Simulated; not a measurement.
## AlAs (F-43m): refractive index against wavelength

The refractive index of AlAs (F-43m) below the direct gap (2.05 eV on the mesh) is read from one computed spectrum, n = √(Re ε).

The structure is cubic, space group F-43m (No. 216). Conventional cell: a = 5.661 Å, b = 5.661 Å, c = 5.661 Å, α = 90.00°, β = 90.00°, γ = 90.00°. As on site c is surrounded by 4 Al at 2.45 Å. Al on site a has 4 As at 2.45 Å as nearest neighbours.

Method: PBE, independent particles, k-mesh 10×10×10 with interpolation inside its cells, Gaussian parameter 0.1 eV.

Launch of the response step: `dft run input.yaml --threads 4 --pin off --max-ram 8192MiB --backend cpu --events-out ev --progress --plain --runs-dir out`. The run took 9 s, on 4 threads of Arm Neoverse V1, on a shared host.

| wavelength (nm) | photon energy E (eV) | n |
| --- | --- | --- |
| 3000 | 0.413 | 3.1552 |
| 2000 | 0.620 | 3.1723 |
| 1550 | 0.800 | 3.1934 |
| 1310 | 0.946 | 3.2153 |
| 1064 | 1.165 | 3.2568 |
| 850 | 1.459 | ? |

In the single-oscillator model n² − 1 = E₀E_d/(E₀² − E²), so 1/(n² − 1) = E₀/E_d − E²/(E₀E_d) is linear in E².

Working, on the rows shown:

| x = E² (eV²) | y = 1/(n² − 1) |
| --- | --- |
| 0.170801 | 0.111666 |
| 0.384302 | 0.110333 |
| 0.639837 | 0.108722 |
| 0.895757 | 0.107088 |
| 1.35784 | 0.104094 |

Means: x̄ = 0.68971, ȳ = 0.10838. Σ(x − x̄)(y − ȳ) = -0.005449, Σ(x − x̄)² = 0.8539. Slope = -0.005449 / 0.8539 = -0.006381; intercept = ȳ − slope · x̄ = 0.11278. Turned back into n, the line misses the rows shown by at most 0.00033.

Q: Fill in the last column of the withheld row.

A: At x = 2.1276 the line gives y = 0.099205, that is 3.3287. The run gave 3.3323, so the extrapolation is off by 0.0036, 2 % of the range in the table.

Refitted with all rows, the slope is -0.006491 and the intercept 0.11284. These give E₀ = √(intercept/−slope) = 4.17 eV and E_d = E₀/intercept = 36.9 eV; E₀ is 2.0 times the direct gap. The electronic limit at long wavelengths, without lattice vibrations, is n = √(1 + 1/intercept) = 3.140. Excitons are left out and so are local fields; PBE gaps are as a rule too small. Spin-orbit coupling is left out.
